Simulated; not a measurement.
# What other settings do to the phonons of BaS (Fm-3m), part 2 of 3

Wanted: the effect of changed and faulty phonon settings on BaS (Fm-3m).

DFT LDA, scalar-relativistic, plane waves, PAW; PAW set soft_1.

So far, highest frequency on the path or at a solved wavevector (cm⁻¹): step 3 (response at finite wavevector) 254.

## Step 5: Test: a typed displacement of 0.08 Å

The change under test: a typed displacement of 0.08 Å. A short step drowns in force noise and a long one picks up anharmonic terms. Against the base run the input also has finite displacements, to which this key belongs, in place of linear response, in a 2×2×2 supercell and no typed dielectric and Born tensors.

This step: DFT LDA, scalar-relativistic, plane waves, PAW; PAW set soft_1.

File input.yaml:

```yaml
crystal:
  lattice:
    - [0.0, 3.1357693427, 3.1357693427]
    - [3.1357693427, 0.0, 3.1357693427]
    - [3.1357693427, 3.1357693427, 0.0]
  atoms:
    - { symbol: Ba, position: [0.0, 0.0, 0.0] }
    - { symbol: S, position: [0.5, 0.5, 0.5] }
kpoints:
  mp_grid: { grid: [8, 8, 8] }
hamiltonian:
  xc: lda
  pseudopotentials: { kind: paw, paw: { folder: soft_1 }, xc_functional: pbe }
scf:
  occupations: { method: fixed }
output:
  eigenvalues: true
phonons:
  method: fd
  supercell: [2, 2, 2]
  temperatures: { t_max: 1000, t_step: 50 }
  qpath:
    path:
      - [[0.0, 0.0, 0.0], [0.5, 0.0, 0.5], [0.625, 0.25, 0.625]]
      - [[0.375, 0.375, 0.75], [0.0, 0.0, 0.0], [0.5, 0.5, 0.5], [0.5, 0.25, 0.75], [0.5, 0.0, 0.5]]
    npoints: 10
  amplitude: 0.08
```

Launch:

```bash
dft run input.yaml --threads 4 --pin off --max-ram 10240MiB --backend cpu --events-out ev --progress --plain --runs-dir out
```

Numbers of over 12 decimals in the logs are rounded to 6 here.

The program printed:

```text
[...]
Crystal: 16 atoms, lattice volume = 493.347 Å³
Basis set: ecut = 420 eV, 9577 PW (Γ)
Bands: 80, of which v1, the nominal top of the filled ones, is band 64 counted from 1 (63 counted from 0)
Symmetry: 384 space group operations
k-points: 8 of 64
[...]
SCF iter   1: F=—  HF=-53228.643193 eV  |F-HF|=—  |Δ(HF+E_count)|=         —  Δρ=2.23e-7  dr2=3.20e-10  ethr=7.81e-12  ⟨swp⟩=3.0  Hψ=1612  notcnv=0  defer=10
[...]
SCF iter   2: F=-53228.643193 eV  HF=-53228.643193 eV  |F-HF|=2.91e-11  |Δ(HF+E_count)|=  1.46e-10  Δρ=1.05e-7  dr2=8.33e-11  ethr=1.00e-12  ⟨swp⟩=5.2  Hψ=1939  notcnv=0
SCF 1 converged in 2 iterations: F = -53228.643193 eV  dr2 = 8.33e-11
[...]
Crystal: 2 atoms, lattice volume = 61.668 Å³
Basis set: ecut = 420 eV, 1243 PW (Γ), exchange–correlation on 60×60×60 points (8 copies of the dense FFT grid, shifted against one another)
Bands: 12, of which v1, the nominal top of the filled ones, is band 8 counted from 1 (7 counted from 0)
Symmetry: 48 space group operations
k-points: 59 of 512 (irreducible under 8 space group operations, time reversal used)
[...]
iter 1 solved again at ethr=1.16e-6 eV; its pass at ethr=3.10e-3 eV (dr2=1.85e-4 eV) is discarded
SCF iter   1: F=—  HF=-6653.580400 eV  |F-HF|=—  |Δ(HF+E_count)|=         —  Δρ=1.24e-6  dr2=5.68e-10  ethr=1.16e-6  ⟨swp⟩=3.1  Hψ=6225  notcnv=0  defer=114
eigensolver tolerance schedule: the retry pair's looser diagonalisation over-reported the residual by 325474.67 of it (diagonalisation noise at an unbounded share of the residual, at the tolerance the schedule requests for it); recorded, not acted on — ethr = c·dr2/N_el stays at c = 1.0e-1
[...]
SCF iter   2: F=—  HF=-6653.580400 eV  |F-HF|=—  |Δ(HF+E_count)|=   8.45e-7  Δρ=7.45e-7  dr2=3.37e-10  ethr=3.55e-12  ⟨swp⟩=4.1  Hψ=1969  notcnv=0  defer=102
SCF iter   3: F=-6653.580400 eV  HF=-6653.580400 eV  |F-HF|=3.18e-11  |Δ(HF+E_count)|=  9.46e-11  Δρ=4.28e-7  dr2=6.52e-11  ethr=1.00e-12  ⟨swp⟩=5.4  Hψ=4894  notcnv=0
SCF 2 converged in 3 iterations: F = -6653.580400 eV  dr2 = 6.52e-11
[...]
Symmetry: 8 space group operations
k-points: 13 of 64 (time reversal used)
[...]
SCF iter   9: F=-53228.628433 eV  HF=-53228.628433 eV  |F-HF|=2.91e-11  |Δ(HF+E_count)|=    0.00e0  Δρ=3.28e-8  dr2=8.64e-12  ethr=1.00e-12  ⟨swp⟩=4.8  Hψ=3282  notcnv=0
SCF 3 converged in 9 iterations: F = -53228.628433 eV  dr2 = 8.64e-12
[...]
SCF iter   8: F=-53228.631646 eV  HF=-53228.631646 eV  |F-HF|=1.46e-11  |Δ(HF+E_count)|=  5.09e-11  Δρ=4.09e-8  dr2=1.13e-11  ethr=1.00e-12  ⟨swp⟩=5.0  Hψ=3588  notcnv=0
SCF 4 converged in 8 iterations: F = -53228.631646 eV  dr2 = 1.13e-11
[...]
the harmonic batch is solved at displacements of 0.04 Å and a dr2 threshold of 1.0e-9 eV too, to whose constants those of the typed 0.08 Å and 1.0e-9 eV are held (scf.occupations.method, Limitations)
SCF iter   1: F=—  HF=-53228.643193 eV  |F-HF|=—  |Δ(HF+E_count)|=         —  Δρ=2.23e-7  dr2=3.20e-10  ethr=7.81e-12  ⟨swp⟩=3.0  Hψ=1612  notcnv=0  defer=10
SCF iter   2: F=-53228.643193 eV  HF=-53228.643193 eV  |F-HF|=2.91e-11  |Δ(HF+E_count)|=  1.46e-10  Δρ=1.05e-7  dr2=8.33e-11  ethr=1.00e-12  ⟨swp⟩=5.2  Hψ=1939  notcnv=0
SCF 5 converged in 2 iterations: F = -53228.643193 eV  dr2 = 8.33e-11
[...]
SCF iter   8: F=-53228.639519 eV  HF=-53228.639519 eV  |F-HF|=0.00e0  |Δ(HF+E_count)|=  7.28e-11  Δρ=5.47e-8  dr2=2.32e-11  ethr=1.00e-12  ⟨swp⟩=5.0  Hψ=3777  notcnv=0
SCF 6 converged in 8 iterations: F = -53228.639519 eV  dr2 = 2.32e-11
[...]
SCF iter   7: F=-53228.640321 eV  HF=-53228.640321 eV  |F-HF|=2.18e-11  |Δ(HF+E_count)|=  6.55e-10  Δρ=1.07e-7  dr2=5.95e-11  ethr=1.00e-12  ⟨swp⟩=4.0  Hψ=4285  notcnv=0
SCF 7 converged in 7 iterations: F = -53228.640321 eV  dr2 = 5.95e-11
WARN: the harmonic batch is taken at displacements of 0.04 Å and a dr2 threshold of 1.0e-9 eV from here on, in place of the typed 0.08 Å and 1.0e-9 eV, a step that its levels, its solves or its constants may not bear out (scf.occupations.method, Limitations); of what is allowed (1 % of a squared frequency or a pattern's product, and what the solves leave) the two part by 1.80
[...]
SCF iter   1: F=—  HF=-53228.643193 eV  |F-HF|=—  |Δ(HF+E_count)|=         —  Δρ=2.23e-7  dr2=3.20e-10  ethr=7.81e-12  ⟨swp⟩=3.0  Hψ=1612  notcnv=0  defer=10
SCF iter   2: F=-53228.643193 eV  HF=-53228.643193 eV  |F-HF|=2.91e-11  |Δ(HF+E_count)|=  1.46e-10  Δρ=1.05e-7  dr2=8.33e-11  ethr=1.00e-12  ⟨swp⟩=5.2  Hψ=1939  notcnv=0
SCF 8 converged in 2 iterations: F = -53228.643193 eV  dr2 = 8.33e-11
[...]
SCF iter   7: F=-53228.642276 eV  HF=-53228.642276 eV  |F-HF|=1.46e-11  |Δ(HF+E_count)|=  5.97e-10  Δρ=8.94e-8  dr2=4.62e-11  ethr=1.00e-12  ⟨swp⟩=5.0  Hψ=3899  notcnv=0
SCF 9 converged in 7 iterations: F = -53228.642276 eV  dr2 = 4.62e-11
[...]
SCF iter   7: F=-53228.642476 eV  HF=-53228.642476 eV  |F-HF|=1.46e-11  |Δ(HF+E_count)|=  1.82e-10  Δρ=6.97e-8  dr2=3.42e-11  ethr=1.00e-12  ⟨swp⟩=3.3  Hψ=3992  notcnv=0
SCF 10 converged in 7 iterations: F = -53228.642476 eV  dr2 = 3.42e-11
the harmonic batch is taken at displacements of 0.02 Å and a dr2 threshold of 1.0e-9 eV from here on, in place of 0.04 Å and 1.0e-9 eV, a step that its levels, its solves or its constants may not bear out (scf.occupations.method, Limitations); of what is allowed (1 % of a squared frequency or a pattern's product, and what the solves leave) the two part by 0.44
SCF converged after 2 iterations
Free energy (F): -53228.643193 eV
[...]
Internal energy: -53228.643193 eV  (E = F + TS)
E sigma→0 (E₀):  -53228.643193 eV
Fermi energy:    6.083155 eV
[...]
--- Band table (eV; the first three rows and the last of 8) ---
  k-point 0: bands = [... 60 lower, 6.0134, 6.0832, 6.0832, 6.0832, 7.9984, 7.9984, 7.9984, 9.7506, ... 12 higher]
  k-point 1: bands = [... 60 lower, 5.8366, 5.8366, 5.8625, 5.8625, 8.3967, 8.3967, 8.3967, 9.8745, ... 12 higher]
  k-point 2: bands = [... 60 lower, 5.4440, 5.4440, 5.4440, 5.4440, 9.3822, 9.3822, 9.3822, 9.3822, ... 12 higher]
  k-point 7: bands = [... 60 lower, 5.8151, 5.8151, 5.8151, 5.8151, 9.3218, 9.3218, 9.3218, 9.3218, ... 12 higher]
--- Phonons: 2 displaced members + reference (amplitude 0.02 Å, Σ member SCF iterations 14) ---
  symmetry images taken by strict's conditions (phonons.symmetry_images: auto; settled by no image being taken that strict refuses); asymmetry of the core-correction force 2.1e-14 eV/Å at the most on a site, 2.5e-13 eV/Å summed over every site of the supercell
  ASR residual: 2.429e-4 → 0.000e0 eV/Å²; symmetrization residual: 7.855e-5 eV/Å²
  largest component of a force at the reference: 4.0e-28 eV/Å
  ASR residual per site (eV/Å²): 1.95e-4 2.43e-4
  Γ frequencies (cm⁻¹): 0.00 0.00 0.00 151.54 151.54 151.54
  Unit cell's response to a homogeneous field, on a k mesh of 8×8×8: 1 representative field direction (Σ response iterations 7)
  ε∞ (high-frequency dielectric tensor):
        5.123911     0.000000     0.000000
        0.000000     5.123911     0.000000
       -0.000000    -0.000000     5.123911
  ε⁰ (static dielectric tensor): not given — the deck does not say what the cell's rigid motions are, and on a molecule in a box or a wire the rigid rotations would enter the sum over the modes at Γ. For a crystal or a slab, whose only rigid motions are the translations, set phonons.rigid_motions: translations.
  Born effective charges Z* (e; rows j = field, columns β = displacement):
    site 0:
         2.63079    0.00000    0.00000
         0.00000    2.63079    0.00000
         0.00000    0.00000    2.63079
    site 1:
        -2.63079   -0.00000   -0.00000
         0.00000   -2.63079   -0.00000
         0.00000   -0.00000   -2.63079
  Z* charge neutrality: 3.175e-5 e pre-enforcement
  k-mesh period / interband length: 35.5 Å / 1.99 Å = 17.82 at k = (0.0000, 0.0000, 0.0000), direct gap 3.667 eV — 14 or more, which is no proof of convergence
  optical modes at Γ without the LO–TO term, one row a degenerate level:
      ω (cm⁻¹)  modes    IR ((D/Å)²/amu)
        151.54      3            18.4297
  optical modes at Γ + LO–TO along q̂ = [1.0000, 0.0000, 0.0000]:
      ω (cm⁻¹)  modes    IR ((D/Å)²/amu)
        151.54      2            12.2864
        253.83      1             6.1432
  optical modes at Γ + LO–TO along q̂ = [0.0000, 1.0000, 0.0000]:
      ω (cm⁻¹)  modes    IR ((D/Å)²/amu)
        151.54      2            12.2864
        253.83      1             6.1432
  optical modes at Γ + LO–TO along q̂ = [0.0000, 0.0000, 1.0000]:
      ω (cm⁻¹)  modes    IR ((D/Å)²/amu)
        151.54      2            12.2864
        253.83      1             6.1432
[...]
```

It took 40 s on 4 threads of AMD EPYC 9R14 (Zen 4), shared host; peak memory 1.4 GiB.

Numbers from this step:

| Item | Value |
| --- | --- |
| atoms in the supercell | 16 |
| sum-rule residual before enforcement | 2.43e-4 eV/Å² |
| miss of the charge sum rule | 3.18e-5 e |
| highest frequency on the path or at a solved wavevector | 253.8 cm⁻¹ |
| mean frequency | 133.3 cm⁻¹ |
| Debye temperature (second moment) | 267 K |
| logarithmic mean frequency | 121.5 cm⁻¹ |
| highest optical mode at the zone centre (no LO-TO term) | 151.5 cm⁻¹ |
| lowest optical zone-centre mode | 151.5 cm⁻¹ |
| mean high-frequency dielectric constant | 5.124 |
| largest Born charge (third of the trace) | 2.631 e |
| top of the zone-centre spectrum with the field | 253.8 cm⁻¹ |
| zero-point energy per atom | 24.78 meV |
| heat capacity at 300 K | 23.99 J/(mol atoms K) |
| vibrational entropy at 300 K | 38.90 J/(mol atoms K) |

Without the LO-TO term. Patterns of degenerate modes are one choice out of their space. The modes at Γ (shares of kinetic energy by element, %):

```
mode  frequency (cm⁻¹)  symmetry  Ba %  S %
   1               0.0  acoustic    81   19
   2               0.0  acoustic    81   19
   3               0.0  acoustic    81   19
   4             151.5       T1u    19   81
   5             151.5       T1u    19   81
   6             151.5       T1u    19   81
```

With finite displacements and a typed displacement of 0.08 Å in place of linear response, the modes at Γ move by up to 0.1 cm⁻¹. The program judged the typed step too long and went on with 0.02 Å, as its log says.

## Step 6: Test: coarser exchange-correlation grid

The change under test: coarser exchange-correlation grid. A coarse grid for exchange and correlation breaks translation symmetry slightly, which shows in the acoustic modes. Against the base run the input also has a 2×2×2 q mesh and its own field response in place of the typed tensors.

input.yaml, as its differences from that of step 5:

```diff
@@ -18,4 +18,6 @@
 phonons:
-  method: fd
-  supercell: [2, 2, 2]
+  method: dfpt
+  dielectric: true
+  rigid_motions: translations
+  qmesh: [2, 2, 2]
   temperatures: { t_max: 1000, t_step: 50 }
@@ -26,2 +28,3 @@
     npoints: 10
-  amplitude: 0.08
+basis:
+  xc_grid: 1
```

The program printed:

```text
[...]
Crystal: 2 atoms, lattice volume = 61.668 Å³
Basis set: ecut = 420 eV, 1243 PW (Γ)
Bands: 12, of which v1, the nominal top of the filled ones, is band 8 counted from 1 (7 counted from 0)
Symmetry: 48 space group operations
k-points: 59 of 512 (irreducible under 8 space group operations, time reversal used)
[...]
SCF iter   1: F=—  HF=-6653.776179 eV  |F-HF|=—  |Δ(HF+E_count)|=         —  Δρ=2.24e-2  dr2=5.45e-1  ethr=3.10e-3  ⟨swp⟩=5.7  Hψ=4210  notcnv=0  defer=79
[...]
SCF iter   8: F=-6653.580399 eV  HF=-6653.580399 eV  |F-HF|=2.46e-11  |Δ(HF+E_count)|=   2.07e-9  Δρ=2.20e-7  dr2=3.46e-11  ethr=1.00e-12  ⟨swp⟩=9.4  Hψ=6475  notcnv=0
SCF 1 converged in 8 iterations: F = -6653.580399 eV  dr2 = 3.46e-11
[...]
Bands: 9, of which v1, the nominal top of the filled ones, is band 8 counted from 1 (7 counted from 0)
k-points: 60 of 512 (irreducible under 12 space group operations)
[...]
Eigensolver: Dense (60 Hₖ)
SCF iter   1: F=—  HF=-6653.579611 eV  |F-HF|=—  |Δ(HF+E_count)|=         —  Δρ=6.55e-5  dr2=3.67e-7  ethr=1.00e-1
[...]
SCF iter   2: F=-6653.579611 eV  HF=-6653.579611 eV  |F-HF|=1.35e-7  |Δ(HF+E_count)|=   3.93e-7  Δρ=3.29e-5  dr2=9.06e-8  ethr=2.29e-9
SCF 1 converged in 2 iterations: F = -6653.579611 eV  dr2 = 9.06e-8
[...]
SCF converged after 8 iterations
Free energy (F): -6653.580399 eV
[...]
Internal energy: -6653.580399 eV  (E = F + TS)
E sigma→0 (E₀):  -6653.580399 eV
Fermi energy:    6.083154 eV
[...]
--- Band table (eV; the first three rows and the last of 59) ---
  k-point 0: bands = [... 4 lower, -4.2567, 6.0832, 6.0832, 6.0832, 9.7506, 9.9016, 9.9016, 9.9016]
  k-point 1: bands = [... 4 lower, -3.7925, 5.6475, 5.8625, 5.8625, 9.8745, 10.1384, 10.1384, 10.3815]
  k-point 2: bands = [... 4 lower, -3.2432, 4.8651, 5.4270, 5.4270, 10.0640, 10.8053, 10.8053, 11.6474]
  k-point 58: bands = [... 4 lower, -3.4276, 4.9102, 5.6828, 5.6828, 10.2578, 10.2578, 12.6337, 13.1119]
[...]
ASR residual: 3.227e-4 → 0.000e0 eV/Å²; symmetrization residual: 4.287e-6 eV/Å²
  ASR residual per site (eV/Å²): 3.23e-4 1.25e-4
  Γ frequencies (cm⁻¹): 0.00 0.00 0.00 151.42 151.42 151.42
  ε∞ (high-frequency dielectric tensor):
        5.130184    -0.000000    -0.000000
       -0.000000     5.130184     0.000000
       -0.000000     0.000000     5.130184
  ε⁰ (static dielectric tensor: ions relaxed, cell fixed):
       14.395114     0.000000    -0.000000
        0.000000    14.395114     0.000000
       -0.000000     0.000000    14.395114
  ε⁰ − ε∞ (ionic part):
        9.264930     0.000000    -0.000000
        0.000000     9.264930     0.000000
       -0.000000     0.000000     9.264930
[...]
Born effective charges Z* (e; rows j = field, columns β = displacement):
    site 0:
         2.63058    0.00000   -0.00000
         0.00000    2.63058   -0.00000
         0.00000   -0.00000    2.63058
    site 1:
        -2.63058   -0.00000    0.00000
        -0.00000   -2.63058    0.00000
        -0.00000    0.00000   -2.63058
  Z* charge neutrality: 1.400e-3 e pre-enforcement
  solved inside a basis spanned on kpoints, on 8×8×8 k-points, its susceptibility summed on 12×12×12: ε∞ is read to err by 1.3e-2, Z* by 1.2e-2 e (field_mesh: kpoints solves on kpoints); Z* is corrected for what the basis lacks
  optical modes at Γ without the LO–TO term, one row a degenerate level:
      ω (cm⁻¹)  modes    IR ((D/Å)²/amu)
        151.42      3            18.4267
  optical modes at Γ + LO–TO along q̂ = [1.0000, 0.0000, 0.0000]:
      ω (cm⁻¹)  modes    IR ((D/Å)²/amu)
        151.42      2            12.2845
        253.65      1             6.1422
  optical modes at Γ + LO–TO along q̂ = [0.0000, 1.0000, 0.0000]:
      ω (cm⁻¹)  modes    IR ((D/Å)²/amu)
        151.42      2            12.2845
        253.65      1             6.1422
  optical modes at Γ + LO–TO along q̂ = [0.0000, 0.0000, 1.0000]:
      ω (cm⁻¹)  modes    IR ((D/Å)²/amu)
        151.42      2            12.2845
        253.65      1             6.1422
--- Phonons (arbitrary-q DFPT): 3 irreducible q on the 2×2×2 mesh ---
[...]
interpolated dispersion: 63 rows × 6 modes
[...]
```

Elapsed: 15 s, on 4 threads; peak memory 0.7 GiB.

Numbers from this step:

| Quantity | Value |
| --- | --- |
| sum-rule residual before enforcement | 3.23e-4 eV/Å² |
| miss of the charge sum rule | 0.001400 e |
| estimated error of the dielectric tensor | 0.01336 |
| estimated error of the Born charges | 0.01152 e |
| highest frequency on the path or at a solved wavevector | 253.6 cm⁻¹ |
| mean frequency | 133.2 cm⁻¹ |
| logarithmic mean frequency | 121.4 cm⁻¹ |
| highest optical mode at the zone centre (no LO-TO term) | 151.4 cm⁻¹ |
| lowest optical zone-centre mode | 151.4 cm⁻¹ |
| mean high-frequency dielectric constant | 5.130 |
| mean static dielectric constant | 14.40 |
| top of the zone-centre spectrum with the field | 253.7 cm⁻¹ |
| lowest mode on the q mesh (acoustic modes at Γ apart) | 62.91 cm⁻¹ |
| zero-point energy per atom | 24.77 meV |
| vibrational entropy at 300 K | 38.91 J/(mol atoms K) |

Frequencies (cm⁻¹) solved at each irreducible wavevector; negative means imaginary. Frequencies by wavevector, by row:

```
q in reciprocal lattice units  star  mode 1  mode 2  mode 3  mode 4  mode 5  mode 6
                        0 0 0     1       0       0       0   151.4   151.4   151.4
                     0 0 -0.5     4    77.8    77.8   137.1   173.5   173.5   228.1
                  0 -0.5 -0.5     3    62.9    62.9   105.5   160.3   160.3   177.9
```

Without the LO-TO term. Patterns of degenerate modes are one choice out of their space. The modes at Γ (shares of kinetic energy by element, %):

```
mode  frequency (cm⁻¹)  symmetry  Ba %  S %
   1               0.0  acoustic    81   19
   2               0.0  acoustic    81   19
   3               0.0  acoustic    81   19
   4             151.4       T1u    19   81
   5             151.4       T1u    19   81
   6             151.4       T1u    19   81
```

With coarser exchange-correlation grid the modes at Γ move by less than 0.1 cm⁻¹.

(Part 2 of 3 ends here.)

[Logs are printed without paths, hosts, clocks, repeated set-up lines and the standing remarks that a program may print on its own settings, such as how far it seeks lower states.]

[Hosts, paths, dates, database ids (printed as entryN), source tags and the programs' standing remarks are cut or masked in the printed files.]
